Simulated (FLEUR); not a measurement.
**Energy mapping worked by hand: GdS**

Can a spin model with one coupling foretell the energy of a further order of GdS?

Program: FLEUR MaX-R8.1. Level of theory: LDA (VWN) with U = 4.02 eV, J = 0.7 eV on Gd f; all-electron FLAPW, Dirac cores, scalar-relativistic bands. Results are calculated unless marked as measured.

## 1. The structure

It takes space group Fm-3m (No. 225, cubic). The conventional cell has a = 5.591 Å, b = 5.591 Å, c = 5.591 Å, α = 90.00°, β = 90.00°, γ = 90.00°. Nearest to Gd lie 6 S at 2.80 Å. Nearest to S lie 6 Gd at 2.80 Å. Farther neighbours and most contacts between anions are not listed.

As a file:

```xyz
2
Lattice="0.0000 2.7956 2.7956 2.7956 0.0000 2.7956 2.7956 2.7956 0.0000" Properties=species:S:1:pos:R:3 pbc="T T T"
Gd    0.0000    0.0000    0.0000
S     2.7956    2.7956    2.7956
```

The cell comes from a database of computed structures and need not be the stable phase.

## 2. The parallel order

All energies count from this run. A Hubbard U acts on the open shell, since semilocal functionals spread its electrons too much.

The file n_mmp_mat seeds the f occupations with whole cubic orbitals by Hund's first rule, so that the U acts from the first pass. inpgen writes inp.xml from crystal.txt; cutoffs, mixing, functional, smearing and local orbitals are then set in the file. The k list default-1 (kpts.xml, not shown) is a Γ-centred 6×6×6 mesh; where the ranks do not divide the number of points, some are split in two of half the weight.

The input, inp.xml:

```
<?xml version="1.0" encoding="UTF-8" standalone="no"?>
<fleurInput fleurInputVersion="0.39">
   <comment>
      GdS
   </comment>
   <calculationSetup>
      <cutoffs Kmax="3.69" Gmax="11.1" GmaxXC="11.1" numbands="0"/>
      <scfLoop itmax="130" minDistance="0.0001" maxIterBroyd="15" imix="Anderson" alpha="0.05" precondParam="0.0" spinf="2.0" sdNocoIR="T"/>
      <coreElectrons ctail="T" frcor="F" kcrel="0" coretail_lmax="0"/>
      <xcFunctional name="vwn" relativisticCorrections="F"/>
      <magnetism jspins="2"/>
      <soc l_soc="F" theta="0.0" phi="0.0" spav="F"/>
      <expertModes spex="0" secvar="F"/>
      <geometryOptimization l_f="F" forcealpha="1.0" forcemix="BFGS" epsdisp="0.00001" epsforce="0.00001"/>
      <ldaU l_linMix="F" mixParam="0.05" spinf="1.0"/>
   </calculationSetup>
   <cell>
      <bzIntegration valenceElectrons="24.0" mode="hist" fermiSmearingEnergy="0.00293995">
         <kPointListSelection listName="default-1"/>
         <xi:include xmlns:xi="http://www.w3.org/2001/XInclude" href="kpts.xml"> </xi:include>
      </bzIntegration>
      <xi:include xmlns:xi="http://www.w3.org/2001/XInclude" href="sym.xml"> </xi:include>
      <bulkLattice scale="1.0">
         <bravaisMatrix>
            <row-1>    0.0000000000000000     5.2829153233779733     5.2829153233779733</row-1>
            <row-2>    5.2829153233779733     0.0000000000000000     5.2829153233779733</row-2>
            <row-3>    5.2829153233779733     5.2829153233779733     0.0000000000000000</row-3>
         </bravaisMatrix>
      </bulkLattice>
   </cell>
   <atomSpecies>
      <species name="Gadolinium7.000" element="Gd" atomicNumber="64">
         <mtSphere radius="2.8" gridPoints="925" logIncrement="0.014"/>
         <atomicCutoffs lmax="10" lnonsphr="8"/>
         <electronConfig flipSpins="F">
            <coreConfig>(1s1/2) (2s1/2) (2p1/2) (2p3/2) (3s1/2) (3p1/2) (3p3/2) (4s1/2) (3d3/2) (3d5/2) (4p1/2) (4p3/2) (4d3/2) (4d5/2)</coreConfig>
            <valenceConfig>(5s1/2) (5p1/2) (5p3/2) (6s1/2) (4f5/2) (4f7/2) (5d3/2) (5d5/2)</valenceConfig>
            <stateOccupation state="(4f5/2)" spinUp="2.5" spinDown="0.5"/>
            <stateOccupation state="(4f7/2)" spinUp="4.0" spinDown="0.0"/>
            <stateOccupation state="(5d3/2)" spinUp="0.4" spinDown="0.0"/>
            <stateOccupation state="(5d5/2)" spinUp="0.6" spinDown="0.0"/>
         </electronConfig>
         <energyParameters s="6" p="6" d="5" f="4"/>
         <ldaU l="3" U="4.02" J="0.7" l_amf="F"/>
         <lo type="SCLO" l="0" n="5" eDeriv="0"/>
         <lo type="SCLO" l="1" n="5" eDeriv="0"/>
      </species>
      <species name="Sulfur (S)" element="S" atomicNumber="16">
         <mtSphere radius="2.03" gridPoints="671" logIncrement="0.017"/>
         <atomicCutoffs lmax="8" lnonsphr="6"/>
         <electronConfig flipSpins="F">
            <coreConfig>(1s1/2) (2s1/2) (2p1/2) (2p3/2)</coreConfig>
            <valenceConfig>(3s1/2) (3p1/2) (3p3/2)</valenceConfig>
            <stateOccupation state="(3p1/2)" spinUp="0.666667" spinDown="0.666667"/>
            <stateOccupation state="(3p3/2)" spinUp="1.333333" spinDown="1.333333"/>
         </electronConfig>
         <energyParameters s="3" p="3" d="3" f="4"/>
      </species>
   </atomSpecies>
   <atomGroups>
      <atomGroup species="Gadolinium7.000">
         <relPos label="                   1">.0000000000 .0000000000 .0000000000</relPos>
         <force calculate="T" relaxXYZ="TTT"/>
      </atomGroup>
      <atomGroup species="Sulfur (S)">
         <relPos label="                   2">1.000/2.000 1.000/2.000 1.000/2.000</relPos>
         <force calculate="T" relaxXYZ="TTT"/>
      </atomGroup>
   </atomGroups>
   <output dos="F" band="F" slice="F">
      <bandDOS minEnergy="-.5*Htr" maxEnergy="0.5*Htr" sigma="0.015" storeEVData="T"/>
      <plotting iplot="0" polar="F">
         <plot TwoD="T" vec1="  1.0  0.0  0.0" vec2="  0.0  1.0  0.0" vec3="  0.0  0.0  1.0" zero="  0.0  0.0  0.0" file="plot"/>
      </plotting>
      <moessbauerParams electricFieldGradient="F" isomerShift="F" coreHyperfine="F" valenceHyperfine="F"/>
   </output>
</fleurInput>
```

The input, crystal.txt:

```
GdS
&input film=F cartesian=F /
0.00000000000  2.79559839630  2.79559839630
2.79559839630  0.00000000000  2.79559839630
2.79559839630  2.79559839630  0.00000000000
1.8897261246
1.0 1.0 1.0

2
64 0.00000000000  0.00000000000  0.00000000000 : 7.000
16 0.50000000000  0.50000000000  0.50000000000

&kpt div1=6 div2=6 div3=6 gamma=T /
```

Command:

```
> OMP_NUM_THREADS=1 inpgen -f crystal.txt > inpgen.log  # inp.xml is then edited as shown
> OMP_NUM_THREADS=1 mpirun -n 4 fleur_MPI > fleur.log
```

The program printed:

```text
Welcome to FLEUR        (www.flapw.de)
      MaX-Release 8.1          (www.max-centre.eu)

 ========== k-point set info ==========
 Selected k-point list: default-1
 k-point list type: mesh
 6 x 6 x 6
 Number of k points: 16

 [... set-up left out ...]
 Iteration:     1   Distance:      22.12900114 me/bohr^3
 Iteration:     2   Distance:      21.04708532 me/bohr^3
 Iteration:     3   Distance:       6.84276228 me/bohr^3
 Iteration:     4   Distance:       4.79585173 me/bohr^3
 Iteration:     5   Distance:       2.65327989 me/bohr^3
[...]
[... left out ...]
            <freeEnergy value="-11671.1923190936"/>
            <extrapolationTo0K value="-11671.1920704890"/>
         </totalEnergy>
         [... left out ...]
         <ldaUDensityMatrixConvergence>
            <distance spin="1" distance="0.000000"/>
            <distance spin="2" distance="0.000000"/>
         </ldaUDensityMatrixConvergence>
         <densityConvergence units="me/bohr^3">
            <chargeDensity spin="1" distance="0.0000386933"/>
            <chargeDensity spin="2" distance="0.0000304378"/>
            <overallChargeDensity distance="0.0000642550"/>
            <spinDensity distance="0.0000268059"/>
         </densityConvergence>
      </iteration>
```

Run time: 6.7 s. Hardware: 4 MPI ranks of Intel Xeon 6975P-C (Granite Rapids), shared host; peak memory 0.25 GiB.

Spin moment in the muffin-tin sphere by atom:

| atom | spin moment in the muffin-tin sphere (μB) |
| --- | --- |
| Gd1 | 7.01 |
| S2 | -0.03 |

Numbers from this step:

| Item | Value |
| --- | --- |
| free energy | -317589.3221 eV |
| program's band gap on this mesh (in a metal only a level spacing) | 0.04570 eV |
| magnetization | 7.034 μB |
| final state | ferromagnetic |

After 18 cycles the largest moment stands at 7.01 μB.

## 3. The orders used for the fit

The other orders were run with the same settings, on meshes that hold the same points. Free energies are divided by the number of Gd atoms; q is in fractions of the reciprocal vectors of the first run's cell.

| order | atoms | mesh | free energy (eV) | eV per Gd | largest moment (μB) |
| --- | --- | --- | --- | --- | --- |
| F + | 2 | 6×6×6 | -317589.3221 | -317589.3221 | 7.01 |
| AF q=(0,0,1/2) +- | 4 | 6×6×3 | -635178.6987 | -317589.3493 | 7.08 |

## 4. Counting neighbours

With E = −Σ J e_i·e_j over ordered pairs of unit vectors, turning a neighbour from parallel to opposed costs 2J a Gd atom. So an order lies 2 Σ n J over the parallel one, n being the opposed neighbours in each shell.

| shell | distance (Å) | neighbours | opposed in AF q=(0,0,1/2) +- | opposed in AF q=(0,1/2,1/2) +- |
| --- | --- | --- | --- | --- |
| J1 | 3.95 | 12 | 6 | 8 |
| J2 | 5.59 | 6 | 6 | 0 |

Only J1 is kept.

## 5. Solving

```
2 × 6 × J1 = -27.2 meV    (AF q=(0,0,1/2) +-)
J1 = -2.27 meV
```

## 6. The test

The couplings now give the orders that were left out:

```
2 × 8 × (-2.27) = -36.3 meV    (AF q=(0,1/2,1/2) +-)
```

The runs themselves:

```
              order  atoms   mesh  free energy (eV)     eV per Gd  largest moment (μB)  over the parallel order (meV)  foretold (meV)
AF q=(0,1/2,1/2) +-      4  6×3×6      -635178.6630  -317589.3315                 7.03                           -9.3           -36.3
```

## 7. One more shell

One try is to add the next shell, though changing moments can also cause the miss. Both differences then fix both couplings, and no order is left for a test.

```
2 × 6 × J1 + 2 × 6 × J2 = -27.2 meV    (AF q=(0,0,1/2) +-)
2 × 8 × J1 = -9.3 meV    (AF q=(0,1/2,1/2) +-)
J1 = -0.58 meV
J2 = -1.69 meV
```

## 8. Results

```yaml
effective_coupling_of_the_reversed_pairs_counted_on_j1_gd_gd_at_3p95_a: -2.27 meV
largest_miss_on_the_orders_left_out: 27 meV
j1_with_two_shells: -0.58 meV
j2_with_two_shells: -1.69 meV
```

The model misses the order left out by 27 meV, 99 % of the largest distance from the parallel order, so it fails: these couplings alone don't describe the crystal. With the next shell added the couplings are J1 = -0.58 and J2 = -1.69 meV, untested. The largest moments of the orders differ by 1.0 % of the greatest. One difference fixes one number: it sums all reversed shells and need not be the coupling of the nearest one, even in sign. The f shell is half filled, so the spin-only picture is fair.

[Logs and program files are shortened in this print: banners, set-up blocks, solver, clock and traceback lines can be left out without a mark of their own.]

[Logs are printed without paths, hosts, clocks, repeated set-up lines and the standing remarks that a program may print on its own settings, such as how far it seeks lower states.]

[Hosts, paths, dates, database ids (printed as entryN), source tags and the programs' standing remarks are cut or masked in the printed files.]

[Where a cell is said to come from a database of computed structures, the database is the Materials Project.]
